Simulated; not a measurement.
# AgI: hot electrons and the phonons, part 3 of 4

How does electronic heating change the bonding of AgI? The cell was relaxed beforehand at this level; its volume lies 11.9 % under that of the starting entry.

DFT LDA, scalar-relativistic, plane waves, PAW.

So far. Step 8 (Phonons, smearing width 0.5 eV, width 0.5 eV): Against step 6 (now smearing width 0.5 eV and width 0.5 eV), the free energy moves by -60.8 meV an atom. Step 9 (Self-consistent run, smearing width 0.9 eV, width 0.9 …): Against step 7 (now smearing width 0.9 eV and width 0.9 eV), the free energy moves by -279.5 meV an atom and the pressure goes from -0.13 to 1.44 GPa.

## Step 11: Dispersion with thermal carriers, carrier screening no

The reference: the carriers enter the force constants, but the long-range dipole term is left unscreened.

This step: DFT LDA, scalar-relativistic, plane waves, PAW.

The input, input.yaml:

```yaml
crystal:
  lattice:
    - [4.171468169, 0.0, 0.057030102]
    - [0.0, 4.1718588061, 0.0]
    - [-0.080635087, 0.0, 5.8980686156]
  atoms:
    - { symbol: Ag, position: [0.2499930728, 0.25, 0.2500051522] }
    - { symbol: Ag, position: [0.7500069272, 0.75, 0.7499948478] }
    - { symbol: I, position: [0.749995867, 0.75, 0.2499975216] }
    - { symbol: I, position: [0.250004133, 0.25, 0.7500024784] }
kpoints:
  mp_grid: { grid: [8, 8, 6] }
hamiltonian:
  xc: lda
scf:
  occupations: { method: fermi_dirac, width: 0.3 }
  n_extra_bands: 10
output:
  eigenvalues: true
phonons:
  method: dfpt
  qmesh: [2, 2, 2]
  temperatures: { t_max: 1000, t_step: 50 }
  qpath:
    path:
      - [[0.0, 0.0, 0.0], [0.49999995, 0.50000005, 2.0e-08], [0.49999995, 0.50000005, 0.50000002], [0.49999995, 0.0, 0.50000002], [0.0, 0.0, 0.0], [0.0, 0.0, 1.0], [0.24989155, 0.0, 1.00000001]]
      - [[0.75010835, 0.0, 3.0e-08], [0.0, 0.0, 0.0]]
      - [[0.49999995, 0.50000005, 2.0e-08], [0.75010835, 0.2498916, 3.0e-08]]
      - [[0.24989155, 0.2498916, 1.00000001], [0.0, 0.0, 1.0]]
    npoints: 10
```

Run with:

```
> dft run input.yaml --threads 4 --pin off --max-ram 8192MiB --backend cpu --events-out ev --progress --plain --runs-dir out
```

Numbers of over 12 decimals in the logs are rounded to 6 here.

The program printed:

```text
[...]
Crystal: 4 atoms, lattice volume = 102.662 Å³
Basis set: ecut = 420 eV, 1963 PW (Γ), exchange–correlation on 60×60×80 points (8 copies of the dense FFT grid, shifted against one another)
Bands: 46, of which v1, the nominal top of the filled ones, is band 36 counted from 1 (35 counted from 0)
Symmetry: 32 space group operations
k-points: 60 of 384
[...]
SCF iter   1: F=—  HF=-29628.562670 eV  |F-HF|=—  |Δ(HF+E_count)|=         —  Δρ=1.00e-2  dr2=7.89e-2  ethr=1.77e-3  ⟨swp⟩=9.6  Hψ=12316  notcnv=0  defer=1
[...]
SCF iter  10: F=-29628.538067 eV  HF=-29628.538067 eV  |F-HF|=0.00e0  |Δ(HF+E_count)|=  2.18e-11  Δρ=2.58e-8  dr2=3.87e-13  ethr=1.00e-12  ⟨swp⟩=7.0  Hψ=12795  notcnv=0
SCF 1 converged in 10 iterations: F = -29628.538067 eV  dr2 = 3.87e-13
[...]
Crystal: 2 atoms, lattice volume = 51.331 Å³
Basis set: ecut = 420 eV, 965 PW (Γ), exchange–correlation on 60×60×60 points (8 copies of the dense FFT grid, shifted against one another)
Bands: 23, of which v1, the nominal top of the filled ones, is band 18 counted from 1 (17 counted from 0)
Symmetry: 16 space group operations
k-points: 59 of 512
[...]
SCF iter   6: F=-14814.269031 eV  HF=-14814.269031 eV  |F-HF|=0.00e0  |Δ(HF+E_count)|=  1.82e-12  Δρ=3.88e-8  dr2=1.05e-12  ethr=1.00e-12  ⟨swp⟩=4.8  Hψ=4283  notcnv=0
SCF 2 converged in 6 iterations: F = -14814.269031 eV  dr2 = 1.05e-12
[...]
k-points: 150 of 512 (irreducible under 2 space group operations, time reversal used)
[...]
SCF iter   7: F=-14814.235782 eV  HF=-14814.235782 eV  |F-HF|=0.00e0  |Δ(HF+E_count)|=  4.00e-11  Δρ=1.73e-7  dr2=4.33e-12  ethr=1.00e-12  ⟨swp⟩=9.2  Hψ=15957  notcnv=0
SCF 3 converged in 7 iterations: F = -14814.235782 eV  dr2 = 4.33e-12
NSCF: frozen V_eff on 150 k-points
[...]
DFPT response loops at Γ: preconditioner auto → Resta (q_TF=auto, 2.572 Å⁻¹)  ε∞=19.7 (no band partly filled); β = 1.00, the filter's whole step (`scf.mixing.beta` (0.50) is not read by the response loops at its default; to damp them type it under 1.00, their step now; it binds the ground state too); Broyden in place of MSR1
── the response to a field inside a basis, on 10×10×10 k-points: an SCF that follows is theirs, and a resumed run solves both again ──
Bands: 19, of which v1, the nominal top of the filled ones, is band 18 counted from 1 (17 counted from 0)
k-points: 99 of 1000
[...]
Eigensolver: Dense (99 Hₖ)
SCF iter   1: F=—  HF=-14814.232701 eV  |F-HF|=—  |Δ(HF+E_count)|=         —  Δρ=1.96e-4  dr2=2.86e-6  ethr=1.00e-1
[...]
SCF iter   4: F=-14814.232702 eV  HF=-14814.232702 eV  |F-HF|=2.07e-8  |Δ(HF+E_count)|=   3.80e-8  Δρ=8.02e-6  dr2=2.52e-8  ethr=4.59e-10
SCF 1 converged in 4 iterations: F = -14814.232702 eV  dr2 = 2.52e-8
[...]
WARN: eigensolver did not converge (k=20): 1 band(s) unlocked after 20 sweeps at ethr=2.54e-12 eV (storage-precision floor; scheduled 1.00e-12 eV) (lowest unlocked band 45, counted from 0; max residual 3.72e-6 eV among the unlocked bands, 3.72e-6 eV over every band; other slots of this pass that fall short are told together in one closing line; warning suppressed until the next SCF loop or pass starts)
WARN: eigensolver did not converge in 3 slots of this pass, the one above among them; of largest residual over every band (k=36): 1 band(s) unlocked (lowest unlocked band 45, counted from 0; max residual 3.97e-5 eV among the unlocked bands, 3.97e-5 eV over every band); of lowest unlocked band (k=20): band 45
[...]
DFPT response loops at q = (0, 0, 0) (fractional): preconditioner auto → Kerker (q_TF=auto, 2.572 Å⁻¹) (partly filled bands, converged f_vac=0.026); β = 1.00, the filter's whole step (`scf.mixing.beta` (0.50) is not read by the response loops under this deck's `scf.mixing.preconditioner`; to damp them name `kerker` or `kerker_dos`, under which they read `scf.mixing.beta`, and type it under 1.00, their step now; both keys bind the ground state too); Broyden in place of MSR1
[...]
SCF converged after 10 iterations
Free energy (F): -29628.538067 eV
[...]
Internal energy: -29628.359624 eV  (E = F + TS)
E sigma→0 (E₀):  -29628.448846 eV
Entropy (-TS):   -0.178443 eV (-44.611 meV/atom)
Fermi energy:    11.468567 eV
[...]
--- Band table (eV; the first three rows and the last of 60) ---
  k-point 0: bands = [... 32 lower, 7.9392, 9.2666, 9.2674, 9.2674, 11.1019, 11.8269, 16.2093, 19.0537, ... 6 higher]
  k-point 1: bands = [... 32 lower, 8.1729, 9.0846, 9.2371, 9.2371, 11.3816, 12.5353, 16.2848, 18.2821, ... 6 higher]
  k-point 2: bands = [... 32 lower, 8.5751, 8.9032, 9.1196, 9.1196, 12.2898, 13.8442, 16.5159, 16.8344, ... 6 higher]
  k-point 59: bands = [... 32 lower, 7.8865, 7.8865, 8.4959, 8.4959, 14.0562, 14.0562, 16.7001, 16.7001, ... 6 higher]
--- Phonons (Γ-DFPT): 4 representative perturbations + reference (Σ response iterations 12) ---
  ASR residual: 6.230e-5 → 0.000e0 eV/Å²; symmetrization residual: 3.805e-5 eV/Å²
  ASR residual per site (eV/Å²): 4.11e-5 4.11e-5 6.23e-5 6.23e-5
[...]
Unit cell's response to a homogeneous field: 3 representative field directions (Σ response iterations 15)
  ε∞ (high-frequency dielectric tensor):
        8.753264     0.000000     0.000072
        0.000000     8.753265     0.000000
        0.000072     0.000000     8.747984
  ε⁰ (static dielectric tensor): not given — the deck does not say what the cell's rigid motions are, and on a molecule in a box or a wire the rigid rotations would enter the sum over the modes at Γ. For a crystal or a slab, whose only rigid motions are the translations, set phonons.rigid_motions: translations.
  Born effective charges Z* (e; rows j = field, columns β = displacement):
    site 0:
         1.65713    0.00000    0.00007
         0.00000    1.65713    0.00000
         0.00007   -0.00000    1.65178
    site 1:
         1.65713    0.00000    0.00007
         0.00000    1.65713    0.00000
         0.00007   -0.00000    1.65178
    site 2:
        -1.65713   -0.00000   -0.00007
        -0.00000   -1.65713   -0.00000
        -0.00007    0.00000   -1.65178
    site 3:
        -1.65713   -0.00000   -0.00007
        -0.00000   -1.65713   -0.00000
        -0.00007    0.00000   -1.65178
  Z* charge neutrality: 1.178e-2 e pre-enforcement
  solved inside a basis spanned on the 8×8×8 k-mesh of the crystal's primitive cell, which the run's holds 2 times, on 10×10×10 k-points, its susceptibility summed on 14×12×12: ε∞ is read to err by 4.2e-2, Z* by 2.4e-2 e; Z* is corrected for what the basis lacks
  optical modes at Γ without the LO–TO term, one row a degenerate level:
      ω (cm⁻¹)  modes    IR ((D/Å)²/amu)
         34.67      2             0.0000
         51.32      1             0.0000
         78.90      2             4.3462
         79.14      1             2.1591
         99.55      2             0.0000
        121.09      1             0.0000
  optical modes at Γ + LO–TO along q̂ = [1.0000, 0.0000, 0.0000]:
      ω (cm⁻¹)  modes    IR ((D/Å)²/amu)
         34.67      2             0.0000
         51.32      1             0.0000
         78.90      1             2.1731
         79.14      1             2.1591
         99.55      2             0.0000
        106.69      1             2.1731
        121.09      1             0.0000
  optical modes at Γ + LO–TO along q̂ = [0.0000, 1.0000, 0.0000]:
      ω (cm⁻¹)  modes    IR ((D/Å)²/amu)
         34.67      2             0.0000
         51.32      1             0.0000
         78.90      1             2.1731
         79.14      1             2.1591
         99.55      2             0.0000
        106.69      1             2.1731
        121.09      1             0.0000
  optical modes at Γ + LO–TO along q̂ = [0.0000, 0.0000, 1.0000]:
      ω (cm⁻¹)  modes    IR ((D/Å)²/amu)
         34.67      2             0.0000
         51.32      1             0.0000
         78.90      1             2.1731
         78.90      1             2.1731
         99.55      2             0.0000
        106.73      1             2.1591
        121.09      1             0.0000
--- Phonons (arbitrary-q DFPT): 6 irreducible q on the 2×2×2 mesh ---
  q = [0.0000, 0.0000, 0.0000] (star 1, of the zone-centre solve; hermiticity 1.90e-5, symmetrization 6.53e-6): -0.00 -0.00 0.00 34.67 34.67 51.32 78.90 78.90 79.14 99.55 99.55 121.09
  q = [0.0000, 0.0000, -0.5000] (star 1, 4 solved perturbations on 130 of 384 k-point pairs; hermiticity 2.42e-5, symmetrization 6.23e-6): 27.33 27.33 27.33 27.33 80.18 80.18 87.51 87.51 90.05 90.05 90.05 90.05
  q = [0.0000, -0.5000, 0.0000] (star 2, 6 solved perturbations in 720 linear systems a pass and spin channel, the states on 130 of 384 k-point pairs; hermiticity 1.34e-5, symmetrization 5.63e-6): 39.10 39.10 44.81 44.81 70.41 70.41 86.17 86.17 101.79 101.79 102.45 102.45
[...]
sum rule: each row above includes the acoustic sum rule's correction from the zone centre's row sums; it moved no ω² by more than (0.37 cm⁻¹)²
  mesh force constants: q→R imaginary residual 7.29e-18; ASR residual 6.230e-5 → 0.000e0 eV/Å²; symmetrization residual 2.665e-15 eV/Å²
  interpolated dispersion: 96 rows × 12 modes
  density of states and harmonic sums: on the 16×16×12 q-mesh, interpolated from the force constants of a 2×2×2 supercell (with the dipole–dipole term)
  largest difference from the sums on the solved wave vectors: F 7.99e-2 eV, S 1.12e-4 and C_V 3.22e-5 eV/K
  zero-point energy: 0.054033 eV/cell   skipped modes (ω ≤ 0): 3   left out of the sums: 8.14e-5 of the cell's modes: C_V's classical limit lies that fraction below 3 k_B per atom; for a crystal, a wire or a layer, F and S can be off by more, and a phonons.interpolated_qmesh denser along its periods is the remedy for the sampling
```

Run time: 9.2 min. Hardware: 4 threads of Arm Neoverse V1, shared host; peak memory 1.7 GiB.

This step gave:

```
free energy               : -29628.5381 eV
energy at zero smearing   : -29628.4488 eV
smearing term TS          : 0.1784 eV
energy per atom           : -7407.1122 eV
ε static absent           : rigid_motions_undeclared
lowest on path            : 0 cm⁻¹
zero point energy         : 0.05403 eV/cell
unstable on mesh          : no
share imaginary           : 0
highest frequency         : 121.1 cm⁻¹
mean frequency            : 72.6 cm⁻¹
Debye temperature moment2 : 144 K, from the second moment of the spectrum
log mean frequency        : 66.8 cm⁻¹
```

ε∞:

```
8.75 0.00 0.00
0.00 8.75 0.00
0.00 0.00 8.75
```

Born charge (rows field, columns displacement) (e), principal values of the symmetric part by kind of site:

```tsv
atom	atoms with these values	low	middle	high	mean
Ag1	2	1.65	1.66	1.66	1.66
I3	2	-1.66	-1.66	-1.65	-1.66
```

In full for Ag1:

```
1.66 0.00 0.00
0.00 1.66 0.00
0.00 0.00 1.65
```

LO-TO term included. Phonon branches along the path, in cm⁻¹:

```tsv
point	branch 1	branch 2	branch 3	branch 4	branch 9	branch 10	branch 11	branch 12
Γ	0	0	0	35	100	100	107	121
halfway	26	29	44	48	90	90	109	111
X	35	35	35	35	100	100	121	121
halfway	39	39	50	50	103	103	118	118
P	45	45	45	45	111	111	111	111
halfway	45	45	50	50	96	96	114	114
N	40	40	40	40	95	95	116	116
halfway	29	32	40	55	86	97	112	113
Γ	0	0	0	35	100	100	107	121
halfway	27	27	27	27	90	90	90	90
M	0	0	0	35	100	100	107	121
halfway	13	14	30	37	96	101	107	120
S	24	26	42	48	88	103	107	116
jump to S0	24	26	42	48	88	103	107	116
halfway	33	37	44	46	93	104	105	110
Γ	0	0	0	35	100	100	107	121
jump to X	35	35	35	35	100	100	121	121
halfway	34	34	38	50	97	103	111	117
R	26	29	44	48	90	90	109	111
jump to G	26	29	44	48	90	90	109	111
halfway	14	17	40	45	93	102	102	118
M	0	0	0	35	100	100	107	121
```

Tetrahedra on 16 16 12, mean over bins of 1 cm⁻¹. The phonon density of states by wavenumber; read off at these points:

```tsv
wavenumber (cm⁻¹)	phonon density of states (1/cm⁻¹/cell)
0.5	1.0e-5
3.5	2.2e-4
7.5	0.00183
10.5	0.00365
13.5	0.00685
16.5	0.0105
20.5	0.0182
23.5	0.0257
26.5	0.0369
29.5	0.0509
33.5	0.0902
36.5	0.148
39.5	0.181
43.5	0.219
44.5	0.244
46.5	0.144
48.5	0.187
49.5	0.186
52.5	0.128
56.5	0.0327
59.5	0.0421
62.5	0.0697
65.5	0.126
69.5	0.188
72.5	0.132
75.5	0.116
78.5	0.108
82.5	0.162
85.5	0.165
88.5	0.124
92.5	0.148
93.5	0.178
95.5	0.118
98.5	0.111
101.5	0.133
105.5	0.135
108.5	0.123
111.5	0.196
113.5	0.251
114.5	0.185
118.5	0.0250
121.5	1.0e-5
```

Harmonic. Thermo, by row:

```tsv
T (K)	F_vib (meV/atom)	S (J/mol-atom/K)	C_V (J/mol-atom/K)
0	13.51	0	0
50	10.99	13.06	17.36
100	0.3	27.17	22.57
150	-16.37	36.61	23.84
200	-37.22	43.54	24.31
250	-61.24	48.99	24.53
300	-87.83	53.47	24.66
350	-116.5	57.28	24.73
400	-147.1	60.59	24.78
450	-179.3	63.51	24.81
500	-212.9	66.12	24.84
550	-247.8	68.49	24.86
600	-283.8	70.66	24.87
650	-321	72.65	24.88
700	-359.1	74.49	24.89
750	-398.1	76.21	24.89
800	-438.1	77.81	24.9
850	-478.8	79.33	24.91
900	-520.3	80.75	24.91
950	-562.5	82.09	24.91
1000	-605.3	83.37	24.91
```

C_V, S against temperature; values in J/mol-atom/K:

```tsv
temperature (K)	C_V	S
0	0	0
50	17.4	13.1
100	22.6	27.2
150	23.8	36.6
200	24.3	43.5
250	24.5	49.0
300	24.7	53.5
350	24.7	57.3
400	24.8	60.6
450	24.8	63.5
500	24.8	66.1
550	24.9	68.5
600	24.9	70.7
650	24.9	72.6
700	24.9	74.5
750	24.9	76.2
800	24.9	77.8
850	24.9	79.3
900	24.9	80.7
950	24.9	82.1
1000	24.9	83.4
```

No LO-TO term; unit eigenvectors of the mass-weighted matrix. Modes at Γ, with each element's share of the kinetic energy:

```tsv
mode	frequency (cm⁻¹)	Ag %	I %
1	0.0	46	54
2	0.0	46	54
3	0.0	46	54
4	34.7	66	34
5	34.7	66	34
6	51.3	79	21
7	78.9	54	46
8	78.9	54	46
9	79.1	54	46
10	99.6	34	66
11	99.6	34	66
12	121.1	21	79
```

Displacements in mode 5 (34.7 cm⁻¹), the largest set to 1:
```
Ag1  1.00 -0.08  0.01
Ag2 -1.00  0.08 -0.01
I3   0.66 -0.05  0.01
I4  -0.66  0.05 -0.01
```

Displacements in mode 9 (79.1 cm⁻¹), the largest set to 1:
```
Ag1 -0.01  0.00  1.00
Ag2 -0.01  0.00  1.00
I3   0.01  0.00 -0.85
I4   0.01  0.00 -0.85
```

Lowest modes at the softest wavevector of the mesh; phase exp(i q.(R + tau)). Modes at q = (0.000, 0.000, 0.500), with each element's share of the kinetic energy:

```tsv
mode	frequency (cm⁻¹)	Ag %	I %
1	27.3	59	41
2	27.3	59	41
3	27.3	59	41
4	27.3	59	41
5	80.2	96	4
6	80.2	96	4
```

Displacements in mode 1 (27.3 cm⁻¹), the largest set to 1, in the home cell:
```
Ag1 1.00 0.63 0.01
Ag2 0.00 0.02 0.00
I3  0.76 0.48 0.01
I4  0.00 0.02 0.00
```

Displacements in mode 5 (80.2 cm⁻¹), the largest set to 1, in the home cell:
```
Ag1 -0.01  0.00  1.00
Ag2  0.00  0.00  0.00
I3   0.00  0.00  0.18
I4   0.00  0.00  0.00
```

Phonopy on the run's constants, 13x13x9 mesh, Gaussian sigma 2.0 cm⁻¹. The modes by wavenumber; read off at these points; values in 1/cm⁻¹/cell:

```tsv
wavenumber (cm⁻¹)	Ag	I
-5.0	4.4e-6	1.4e-5
0.0	1.8e-4	2.1e-4
5.0	3.1e-4	3.7e-4
10.0	0.0018	0.00213
15.0	0.00420	0.00503
20.0	0.00767	0.00896
25.0	0.0150	0.0174
30.0	0.0279	0.0308
35.0	0.0613	0.0590
40.0	0.0860	0.103
41.9	0.0884	0.116
42.8	0.0873	0.117
45.0	0.0810	0.107
50.0	0.0826	0.0768
55.0	0.0416	0.0317
60.0	0.0386	0.0136
65.0	0.0859	0.0213
70.0	0.122	0.0319
75.0	0.0863	0.0349
80.0	0.0890	0.0536
85.0	0.0959	0.0547
90.0	0.0771	0.0561
95.0	0.0692	0.0622
100.0	0.0432	0.0778
105.0	0.0360	0.0971
110.0	0.0306	0.123
112.9	0.0295	0.155
115.0	0.0204	0.117
120.0	0.00357	0.0144
125.0	6.3e-5	2.4e-4
130.0	0	0
```

Harmonic mean-square displacement, third of the trace. U eq, by row:

```tsv
T (K)	Ag1 U_eq (Å²)	Ag2 U_eq (Å²)	I3 U_eq (Å²)	I4 U_eq (Å²)
0	0.00265	0.00265	0.00216	0.00216
100	0.00816	0.00816	0.00688	0.00688
300	0.02351	0.02351	0.01982	0.01982
600	0.04683	0.04683	0.03949	0.03949
```

U (Cartesian) at 300 K (Å²), principal values of the symmetric part by kind of site:

```tsv
atom	atoms with these values	low	middle	high	mean
Ag1	2	0.0232	0.0237	0.0237	0.0235
I3	2	0.0182	0.0206	0.0206	0.0198
```

In full for I3:

```
0.0206 0.0000 0.0000
0.0000 0.0206 0.0000
0.0000 0.0000 0.0182
```

Transverse modes. Lines of the infrared spectrum (strongest = 100):

```tsv
position (cm⁻¹)	lines merged	IR intensity ((D/A)^2/amu), degenerate modes summed, relative
35	1	0.0
51	1	0.0
79	2	100
100	1	0.0
121	1	0.0
```

The ε∞ is isotropic, 8.75. Mean Born charge (rows field, columns displacement): Ag1 1.66, I3 -1.66 e.

## Step 12: Dispersion with thermal carriers, carrier screening yes

input.yaml: that of step 11 with these lines changed.

```diff
@@ -30 +30,2 @@
     npoints: 10
+  carrier_screening: true
```

The program printed:

```text
[...]
Crystal: 4 atoms, lattice volume = 102.662 Å³
Basis set: ecut = 420 eV, 1963 PW (Γ), exchange–correlation on 60×60×80 points (8 copies of the dense FFT grid, shifted against one another)
Bands: 46, of which v1, the nominal top of the filled ones, is band 36 counted from 1 (35 counted from 0)
Symmetry: 32 space group operations
k-points: 60 of 384
[...]
78.90      1             2.1741
         99.55      2             0.0000
        106.88      1             2.1731
        121.09      1             0.0000
  the carriers of the deck's filling screen more than half of the dipole–dipole term, in a medium of the cell's mean ε∞, within 3.18e-1 Å⁻¹ of Γ, 2.41e-1 of the lattice's Debye wave vector; it is laid as they screen it
--- Phonons (arbitrary-q DFPT): 6 irreducible q on the 2×2×2 mesh ---
[...]
interpolated dispersion: 96 rows × 12 modes
[...]
[key lines of the parts left out:]
SCF converged after 10 iterations
Free energy (F): -29628.538067 eV
Fermi energy:    11.468567 eV
```

Run time: 11 min. Hardware: 4 threads; peak memory 1.9 GiB; 41 min of CPU time.

This step gave:

* zero point energy: 0.05394 eV/cell
* mean frequency: 72.4 cm⁻¹
* Debye temperature moment2: 143 K, from the second moment of the spectrum
* log mean frequency: 66.7 cm⁻¹

(Continued in part 4 of 4.)

[Launcher and loader lines and one remark on files are left out of these logs.]

[Logs are printed without paths, hosts, clocks, repeated set-up lines and the standing remarks that a program may print on its own settings, such as how far it seeks lower states.]

[Hosts, paths, dates, database ids (printed as entryN), source tags and the programs' standing remarks are cut or masked in the printed files.]
